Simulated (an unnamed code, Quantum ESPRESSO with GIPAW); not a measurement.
# From a field gradient to a quadrupolar line: 17O in P2O5

A plane-wave PAW calculation (PBEsol, the unnamed code) gives this electric field gradient, in 10²¹ V/m² and Cartesian axes, at one O site of P2O5 (atom 7; bridging P-O-P, 135°; site symmetry 1):

```
      8.1634        0.9090      -10.6274
      0.9090       -6.0070        1.1324
    -10.6274        1.1324       -2.1564
```

17O has spin 5/2, Q = -0.02558 barn and |γ|/2π = 5.7742 MHz/T. The cell is the P1 form of a database entry, atoms relaxed, static and at 0 K. The PAW files were made for PBE.

**Task.** Find C_Q, η_Q and ν_Q, and the shift and width of the central transition under fast MAS at 14.1 T and 16.4 T.

1. The tensor is symmetric and traceless. Its eigenvalues, ordered by size, are V_xx = -5.3988, V_yy = -9.4199 and V_zz = 14.8187.

2. η_Q = (V_xx − V_yy)/V_zz = 0.271.

3. C_Q = eQV_zz/h. One unit of 10²¹ V/m² with one barn gives 24.18 MHz, so C_Q = 24.18 × −0.02558 × 14.8187 = -9.166 MHz. A spectrum shows its size, not its sign.

4. ν_Q = 3C_Q/[2I(2I−1)] = 1.375 MHz in size, and P_Q = |C_Q|√(1 + η²/3) = 9.277 MHz.

5. The resonances lie at ν0 = 81.42 and 94.70 MHz, so ν_Q/ν0 is 0.017 at most and second order holds. The centre of gravity moves by δ_Q = −(3/40)(P_Q/ν0)² F × 10⁶ ppm, with F = [I(I+1) − 3/4]/[I²(2I−1)²] = 0.08: -77.9 ppm at 14.1 T and -57.6 ppm at 16.4 T.

6. Summing the second-order term over orientations gives a full width of 178 ppm (14 kHz) and 132 ppm (12 kHz). In ppm both fall as 1/B²: (14.1/16.4)² = 0.739. The spinning rate must pass the static width for this shape to show cleanly.

Cost of the run (unnamed code, SCF and fields at the nuclei, PBEsol, P2O5, 14 atoms, k-mesh 4×4×2, cutoff 420 eV): 3 s of wall time on 4 threads of Arm Neoverse V2, shared host.

[Banner, clock, file and message-heading lines were taken out of the pw.x and gipaw.x logs.]

[Logs are printed without paths, hosts, clocks, repeated set-up lines and the standing remarks that a program may print on its own settings, such as how far it seeks lower states.]

[Hosts, paths, dates, database ids (printed as entryN), source tags and the programs' standing remarks are cut or masked in the printed files.]

[This study's Quantum ESPRESSO runs used a patched development version (8.0dev).]
